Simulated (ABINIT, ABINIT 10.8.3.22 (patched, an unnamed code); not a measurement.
# A GW chain in ABINIT: Ca2Sn (Fm-3m)

How does a plane-wave GW calculation on Ca2Sn (Fm-3m) run from the first input to the gap?

Main program and level: ABINIT 10.8.3.22 (patched build); PBEsol and many-body steps on it, plane waves.

### Step 1. The structure

Symmetry: Fm-3m, No. 225, cubic system. Conventional cell: a = 7.561 Å, b = 7.561 Å, c = 7.561 Å, α = 90.00°, β = 90.00°, γ = 90.00°. Ca has 4 Sn at 3.27 Å nearest. Nearest to Sn lie 8 Ca at 3.27 Å. Farther neighbours are not listed.

The cell and positions are those that the Materials Project relaxed with its own functionals (PBE, PBE+U or r2SCAN), kept fixed.

### Step 2. Ground state

This step: ABINIT 10.8.3.22 (patched build); DFT, PBEsol, plane waves, norm-conserving pseudopotentials.

The ground-state density comes first.

Contents of run.abi:

```
acell 3*1.0 Angstrom
rprim 
  0.000000000000 3.780530860000 3.780530860000
  3.780530860000 0.000000000000 3.780530860000
  3.780530860000 3.780530860000 0.000000000000
ntypat 2
znucl 20 50
natom 3
typat 1 1 2
xred 
  0.750000000000 0.750000000000 0.750000000000
  0.250000000000 0.250000000000 0.250000000000
  0.000000000000 0.000000000000 0.000000000000
pp_dirpath "pseudos"
pseudos "Ca.upf, Sn.upf"
ecut 32
ngkpt 6 6 6
nshiftk 1
shiftk 0 0 0
kptopt 1
chksymbreak 0
nband 22
occopt 1
tolvrs 1e-10
nstep 60
prtwf 0
optforces 0
optstress 0
indata_prefix "in"
outdata_prefix "out"
tmpdata_prefix "tmp"
```

Started as:

```console
> abinit run.abi > log
```

Numbers of over 12 decimals in the logs are rounded to 6 here.

What it wrote:

```text
.Version 10.8.3.22 of ABINIT. v10.8.2 released Aug 2026.

 Symmetries : space group Fm -3 m (#225); Bravais cF (face-center cubic)
================================================================================
 Values of the parameters that define the memory need of the present run
     intxc =       0    ionmov =       0      iscf =       7    lmnmax =       6
     lnmax =       6     mgfft =      54  mpssoang =       3    mqgrid =    3001
     natom =       3  nloc_mem =       1    nspden =       1   nspinor =       1
    nsppol =       1      nsym =      48    n1xccc =    2501    ntypat =       2
    occopt =       1   xclevel =       2
-    mband =          22        mffmem =           1         mkmem =          16
       mpw =        6315          nfft =      157464          nkpt =          16
================================================================================
  Rough estimation (10% accuracy) of disk space for files :
================================================================================

--------------------------------------------------------------------------------
------------- Echo of variables that govern the present computation ------------
--------------------------------------------------------------------------------
 -outvars: echo values of preprocessed input variables --------
            acell      1.8897261259E+00  1.8897261259E+00  1.8897261259E+00 Bohr

      chksymbreak           0
             ecut      3.20000000E+01 Hartree
-          fftalg         112

              ixc     -116133
              kpt      0.00000000E+00  0.00000000E+00  0.00000000E+00
                       1.66666667E-01  0.00000000E+00  0.00000000E+00
                       3.33333333E-01  0.00000000E+00  0.00000000E+00
                       5.00000000E-01  0.00000000E+00  0.00000000E+00
                       1.66666667E-01  1.66666667E-01  0.00000000E+00
                       3.33333333E-01  1.66666667E-01  0.00000000E+00
                       5.00000000E-01  1.66666667E-01  0.00000000E+00
                      -3.33333333E-01  1.66666667E-01  0.00000000E+00
                      -1.66666667E-01  1.66666667E-01  0.00000000E+00
   [... 5 further rows ...]
                      -3.33333333E-01  3.33333333E-01  1.66666667E-01
                      -3.33333333E-01  5.00000000E-01  1.66666667E-01
         kptrlatt        6    0    0      0    6    0      0    0    6
          kptrlen      6.06202751E+01
P           mkmem          16
            natom           3
            nband          22
            ngfft          54      54      54
             nkpt          16
            nstep          60
             nsym          48
           ntypat           2
              occ      2.000000  2.000000  2.000000  2.000000  2.000000  2.000000
                       2.000000  2.000000  2.000000  2.000000  2.000000  2.000000
                       2.000000  2.000000  2.000000  2.000000  2.000000  0.000000
                       0.000000  0.000000  0.000000  0.000000
        optforces           0
        optstress           0
            prtwf           0
            rprim      0.0000000000E+00  3.7805308600E+00  3.7805308600E+00
[...]
spgroup         225

           tolvrs      1.00000000E-10

             xred      7.5000000000E-01  7.5000000000E-01  7.5000000000E-01
[...]
znucl       20.00000   50.00000

================================================================================

 chkinp: Checking input parameters for consistency.

================================================================================
== DATASET  1 ==================================================================
-   mpi_nproc: 1, omp_nthreads: -1 (-1 if OMP is not activated)

--- !DatasetInfo
iteration_state: {dtset: 1, }
dimensions: {natom: 3, nkpt: 16, mband: 22, nsppol: 1, nspinor: 1, nspden: 1, mpw: 6315, }
cutoff_energies: {ecut:  32.0, pawecutdg:  -1.0, }
electrons: {nelect:   3.40000000E+01, charge:   0.00000000E+00, occopt:   1.00000000E+00, tsmear:   1.00000000E-02, }

 Real(R)+Recip(G) space primitive vectors, cartesian coordinates (Bohr,Bohr^-1):
 R(1)=  0.0000000  7.1441679  7.1441679  G(1)= -0.0699872  0.0699872  0.0699872
 R(2)=  7.1441679  0.0000000  7.1441679  G(2)=  0.0699872 -0.0699872  0.0699872
 R(3)=  7.1441679  7.1441679  0.0000000  G(3)=  0.0699872  0.0699872 -0.0699872
 Unit cell volume ucvol=  7.2926431E+02 bohr^3
 Angles (23,13,12)=  6.00000000E+01  6.00000000E+01  6.00000000E+01 degrees

 getcut: wavevector=  0.0000  0.0000  0.0000  ngfft=  54  54  54
         ecut(hartree)=     32.000   => boxcut(ratio)=   2.09960

--- Pseudopotential description ------------------------------------------------
- Ca Generated using ONCVPSP code by D. R. Hamann
- 20.00000  10.00000  180301                  znucl, zion, pspdat
12 -116133 2 -1 1746                          pspcod,pspxc,lmax,lloc,mmax
     nproj     2     2     2
  pspatm : epsatm=   12.46101000
         --- l  ekb(1:nproj) -->
[...]
pspatm: atomic psp has been read  and splines computed

- Sn Generated using ONCVPSP code by D. R. Hamann
- 50.00000  14.00000  180301                  znucl, zion, pspdat
12 -116133 2 -1 1628                          pspcod,pspxc,lmax,lloc,mmax
     nproj     2     2     2
  pspatm : epsatm=   32.44585810
         --- l  ekb(1:nproj) -->
[...]
pspatm: atomic psp has been read  and splines computed

   1.95050786E+03                                ecore*ucvol(ha*bohr**3)
--------------------------------------------------------------------------------

_setup2: Arith. and geom. avg. npw (full set) are    6303.394    6303.384

================================================================================

--- !BeginCycle
iteration_state: {dtset: 1, }
solver: {iscf: 7, nstep: 60, nline: 4, wfoptalg: 0, }
tolerances: {tolvrs: 1.00E-10, }

     iter   Etot(hartree)      deltaE(h)  residm     vres2
 ETOT  1  -155.39743252547    -1.554E+02 4.407E-01 4.341E+01
 ETOT  2  -155.97780519262    -5.804E-01 1.827E-02 6.928E+01
 ETOT  3  -155.98367962829    -5.874E-03 3.956E-03 1.709E+01
 ETOT  4  -155.98508641943    -1.407E-03 2.056E-03 1.522E+00
 ETOT  5  -155.98522720413    -1.408E-04 1.021E-03 1.878E-01
 ETOT  6  -155.98524287722    -1.567E-05 8.114E-04 1.863E-02
 ETOT  7  -155.98524529331    -2.416E-06 4.607E-04 3.998E-04
 ETOT  8  -155.98524543263    -1.393E-07 3.772E-04 3.355E-05
 ETOT  9  -155.98524545092    -1.829E-08 2.796E-04 7.694E-07
 ETOT 10  -155.98524545314    -2.225E-09 1.757E-04 6.837E-08
 ETOT 11  -155.98524545348    -3.356E-10 1.628E-04 4.604E-08
 ETOT 12  -155.98524545353    -4.775E-11 1.293E-04 2.535E-08
 ETOT 13  -155.98524545355    -2.052E-11 1.123E-04 2.149E-10
 ETOT 14  -155.98524545354     2.444E-12 9.694E-05 3.759E-10
 ETOT 15  -155.98524545354     3.013E-12 8.779E-05 4.048E-11

 At SCF step   15       vres2   =  4.05E-11 < tolvrs=  1.00E-10 =>converged.

--- !ResultsGS
iteration_state: {dtset: 1, }
comment   : Summary of ground state results
lattice_vectors:
- [  0.0000000,   7.1441679,   7.1441679, ]
- [  7.1441679,   0.0000000,   7.1441679, ]
- [  7.1441679,   7.1441679,   0.0000000, ]
lattice_lengths: [  10.10338,   10.10338,   10.10338, ]
lattice_angles: [ 60.000,  60.000,  60.000, ] # degrees, (23, 13, 12)
lattice_volume:   7.2926431E+02
convergence: {deltae:  3.013E-12, res2:  4.048E-11, residm:  8.779E-05, diffor:  0.000E+00, }
etotal    :  -1.55985245E+02
entropy   :   0.00000000E+00
fermie    :   1.26466150E-01
cartesian_stress_tensor: null
pressure_GPa: null
xred      :
- [  7.5000E-01,   7.5000E-01,   7.5000E-01, Ca]
- [  2.5000E-01,   2.5000E-01,   2.5000E-01, Ca]
- [  0.0000E+00,   0.0000E+00,   0.0000E+00, Sn]
cartesian_forces: null
force_length_stats: {min: null, max: null, mean: null, }

 Integrated electronic density in atomic spheres:
 ------------------------------------------------
 Atom  Sphere_radius  Integrated_density
[...]
2        2.00000          7.57381583
    3        2.00000         10.54883298
================================================================================

 ----iterations are completed or convergence reached----

 Mean square residual over all n,k,spin=   15.288E-07; max=  87.786E-06
 reduced coordinates (array xred) for    3 atoms
       0.750000000000      0.750000000000      0.750000000000
       0.250000000000      0.250000000000      0.250000000000
       0.000000000000      0.000000000000      0.000000000000
 rms dE/dt=  0.0000E+00; max dE/dt=  0.0000E+00; dE/dt below (all hartree)
    1       0.000000000000      0.000000000000      0.000000000000
    2       0.000000000000      0.000000000000      0.000000000000
    3       0.000000000000      0.000000000000      0.000000000000

 cartesian coordinates (angstrom) at end:
    1      5.670796     5.670796     5.670796
    2      1.890265     1.890265     1.890265
    3      0.000000     0.000000     0.000000
 length scales=  1.889726125908  1.889726125908  1.889726125908 bohr
              =  1.000000000000  1.000000000000  1.000000000000 angstroms
 prteigrs : about to open file out_EIG
 Fermi (or HOMO) energy (hartree) =   0.12647   Average Vxc (hartree)=  -0.31244
 Eigenvalues (hartree) for nkpt=  16  k points:
 kpt#   1, nband= 22, wtk=  0.00463, kpt=  0.0000  0.0000  0.0000 (reduced coord)
  -1.37215   -1.37133   -0.67827   -0.67827   -0.67827   -0.67488   -0.67488   -0.67488
  -0.59313   -0.59313   -0.59313   -0.59268   -0.59268   -0.11435    0.11888    0.11888
   0.11888    0.18613    0.19585    0.19585    0.28973    0.28974
 prteigrs : prtvol=0 or 1, do not print more k-points.

--- !EnergyTerms
iteration_state     : {dtset: 1, }
comment             : Components of total free energy in Hartree
kinetic             :  7.31805042443815E+01
hartree             :  4.26826136243904E+01
xc                  : -3.63086904926937E+01
Ewald energy        : -8.68763207904169E+01
psp_core            :  2.67462403830987E+00
local_psp           : -1.35704971063404E+02
non_local_psp       : -1.56330050141078E+01
total_energy        : -1.55985245453541E+02
total_energy_eV     : -4.24457476271045E+03
band_energy         : -1.91221219501418E+01

== END DATASET(S) ==============================================================
================================================================================

 -outvars: echo values of variables after computation  --------
           etotal     -1.5598524545E+02
            nband          22
             nkpt          16
          spgroup         225
 [... the other variables as echoed above ...]

 Calculation completed.
```

Wall time 1.7 min (1 MPI rank of Arm Neoverse V2, shared host); peak memory 0.13 GiB.

This step gave:

```yaml
total_energy: -4244.5748 eV
gap: 0.6313 eV
k_of_the_valence_top: 0.5, 0, 0
k_of_the_conduction_bottom: 0.5, 0.5, 0
least_direct_gap: 0.6953 eV
```

The gap is indirect, with the least direct gap 0.06 eV higher.

### Step 3. Empty states on the mesh, 2×2×2 mesh, 76 bands

The sums over transitions need many empty states on a uniform mesh; this step solves for them.

Edit run.abi of step 2 so:

```diff
@@ -16,3 +16,3 @@
 ecut 32
-ngkpt 6 6 6
+ngkpt 2 2 2
 nshiftk 1
@@ -21,9 +21,10 @@
 chksymbreak 0
-nband 22
-occopt 1
-tolvrs 1e-10
+iscf -2
+irdden 1
+istwfk *1
+nband 76
+nbdbuf 6
+tolwfr 1e-09
 nstep 60
-prtwf 0
-optforces 0
-optstress 0
+prtvol 0
 indata_prefix "in"
```

Started as:

```console
> abinit run.abi > log
```

What it wrote:

```text
.Version 10.8.3.22 of ABINIT. v10.8.2 released Aug 2026.

 Symmetries : space group Fm -3 m (#225); Bravais cF (face-center cubic)
[... echo of the input left out ...]
== DATASET  1 ==================================================================
-   mpi_nproc: 1, omp_nthreads: -1 (-1 if OMP is not activated)

--- !DatasetInfo
iteration_state: {dtset: 1, }
dimensions: {natom: 3, nkpt: 3, mband: 76, nsppol: 1, nspinor: 1, nspden: 1, mpw: 6346, }
cutoff_energies: {ecut:  32.0, pawecutdg:  -1.0, }
electrons: {nelect:   3.40000000E+01, charge:   0.00000000E+00, occopt:   1.00000000E+00, tsmear:   1.00000000E-02, }

 Real(R)+Recip(G) space primitive vectors, cartesian coordinates (Bohr,Bohr^-1):
 R(1)=  0.0000000  7.1441679  7.1441679  G(1)= -0.0699872  0.0699872  0.0699872
 R(2)=  7.1441679  0.0000000  7.1441679  G(2)=  0.0699872 -0.0699872  0.0699872
 R(3)=  7.1441679  7.1441679  0.0000000  G(3)=  0.0699872  0.0699872 -0.0699872
 Unit cell volume ucvol=  7.2926431E+02 bohr^3
 Angles (23,13,12)=  6.00000000E+01  6.00000000E+01  6.00000000E+01 degrees

 getcut: wavevector=  0.0000  0.0000  0.0000  ngfft=  54  54  54
         ecut(hartree)=     32.000   => boxcut(ratio)=   2.09960

--- Pseudopotential description ------------------------------------------------
- Ca Generated using ONCVPSP code by D. R. Hamann
- 20.00000  10.00000  180301                  znucl, zion, pspdat
12 -116133 2 -1 1746                          pspcod,pspxc,lmax,lloc,mmax
     nproj     2     2     2
  pspatm : epsatm=   12.46101000
         --- l  ekb(1:nproj) -->
             0   10.054847    0.973777
             1    2.998958    0.458102
             2   -3.447298   -1.091650
 pspatm: atomic psp has been read  and splines computed

- Sn Generated using ONCVPSP code by D. R. Hamann
- 50.00000  14.00000  180301                  znucl, zion, pspdat
12 -116133 2 -1 1628                          pspcod,pspxc,lmax,lloc,mmax
     nproj     2     2     2
  pspatm : epsatm=   32.44585810
         --- l  ekb(1:nproj) -->
[...]
pspatm: atomic psp has been read  and splines computed

--------------------------------------------------------------------------------

================================================================================
 prteigrs : about to open file out_EIG
 Non-SCF case, kpt    1 (  0.00000  0.00000  0.00000), residuals and eigenvalues=
  3.35E-10  5.90E-10  1.03E-10  2.05E-10  6.10E-10  2.52E-10  2.99E-10  6.26E-10
  2.17E-10  4.29E-10  6.21E-10  1.77E-10  6.81E-10  5.04E-10  3.13E-10  3.95E-10
  4.88E-10  1.07E-10  2.00E-10  3.65E-10  2.23E-10  4.25E-10  4.09E-10  5.12E-10
[...]
9.26E-10  1.84E-09  4.26E-07  2.12E-05
 -1.3721E+00 -1.3713E+00 -6.7827E-01 -6.7827E-01 -6.7827E-01 -6.7488E-01
 -6.7488E-01 -6.7488E-01 -5.9313E-01 -5.9313E-01 -5.9313E-01 -5.9268E-01
 -5.9268E-01 -1.1435E-01  1.1888E-01  1.1888E-01  1.1888E-01  1.8613E-01
[...]
9.8061E-01  9.8061E-01  1.0165E+00  1.0238E+00  1.0238E+00  1.0431E+00
  1.0903E+00  1.0903E+00  1.0903E+00  1.1742E+00  1.1742E+00  1.1742E+00
  1.1798E+00  1.1798E+00  1.1798E+00  1.2224E+00
 prteigrs : prtvol=0 or 1, do not print more k-points.

--- !ResultsGS
iteration_state: {dtset: 1, }
comment   : Summary of ground state results
lattice_vectors:
- [  0.0000000,   7.1441679,   7.1441679, ]
- [  7.1441679,   0.0000000,   7.1441679, ]
- [  7.1441679,   7.1441679,   0.0000000, ]
lattice_lengths: [  10.10338,   10.10338,   10.10338, ]
lattice_angles: [ 60.000,  60.000,  60.000, ] # degrees, (23, 13, 12)
lattice_volume:   7.2926431E+02
convergence: {deltae:  0.000E+00, res2:  0.000E+00, residm:  9.843E-10, diffor:  0.000E+00, }
etotal    :  -1.55985245E+02
entropy   :   0.00000000E+00
fermie    :   1.26466150E-01
cartesian_stress_tensor: null
pressure_GPa: null
xred      :
- [  7.5000E-01,   7.5000E-01,   7.5000E-01, Ca]
- [  2.5000E-01,   2.5000E-01,   2.5000E-01, Ca]
- [  0.0000E+00,   0.0000E+00,   0.0000E+00, Sn]
cartesian_forces: null
force_length_stats: {min: null, max: null, mean: null, }

 Integrated electronic density in atomic spheres:
 ------------------------------------------------
 Atom  Sphere_radius  Integrated_density
[...]
================================================================================

 ----iterations are completed or convergence reached----

 Mean square residual over all n,k,spin=   46.360E-11; max=  98.427E-11
 reduced coordinates (array xred) for    3 atoms
[...]
0.250000000000      0.250000000000      0.250000000000
       0.000000000000      0.000000000000      0.000000000000

 cartesian coordinates (angstrom) at end:
    1      5.670796     5.670796     5.670796
    2      1.890265     1.890265     1.890265
    3      0.000000     0.000000     0.000000
 length scales=  1.889726125908  1.889726125908  1.889726125908 bohr
              =  1.000000000000  1.000000000000  1.000000000000 angstroms
 prteigrs : about to open file out_EIG
 Eigenvalues (hartree) for nkpt=   3  k points:
 kpt#   1, nband= 76, wtk=  0.12500, kpt=  0.0000  0.0000  0.0000 (reduced coord)
[...]
0.97077    0.97077    0.97077    0.98061    0.98061    0.98061    1.01650    1.02381
   1.02381    1.04306    1.09031    1.09031    1.09031    1.17415    1.17415    1.17415
   1.17981    1.17981    1.17981    1.22236
 prteigrs : prtvol=0 or 1, do not print more k-points.

== END DATASET(S) ==============================================================
================================================================================

 -outvars: echo values of variables after computation  --------
            nband          76
             nkpt           3
          spgroup         225
 [... the other variables as echoed above ...]

 Calculation completed.
```

Run time: 37 s. Hardware: 1 MPI rank; peak memory 0.1 GiB.

Numbers from this step:

- gap: 0.6313 eV
- k of the valence top: 0.5, 0, 0
- k of the conduction bottom: 0.5, 0.5, 0
- least direct gap: 0.6953 eV
- k points computed: 3
- lowest point of the top converged band, above the valence top: 28.51 eV

On this mesh the gap is 0.631 eV.

(Part 1 of 2 ends here.)

[Paths, hosts, dates, memory and timing lines, banners, echoed tables and standing remarks are left out of the program output.]

[Logs are printed without paths, hosts, clocks, repeated set-up lines and the standing remarks that a program may print on its own settings, such as how far it seeks lower states.]

[Runs of the session that timed out or met a known fault of the program may be left out.]

[Hosts, paths, dates, database ids (printed as entryN), source tags and the programs' standing remarks are cut or masked in the printed files.]

[G0W0 gaps are taken among the corrected bands and points alone; a level outside them can change the order at an edge.]

[Where the unnamed code stands beside ABINIT at settings called matched, ABINIT's density can come from a denser mesh and the files from another edition; pairs whose starting gaps differed by over 0.03 eV were left out, so agreement reads better than it is.]
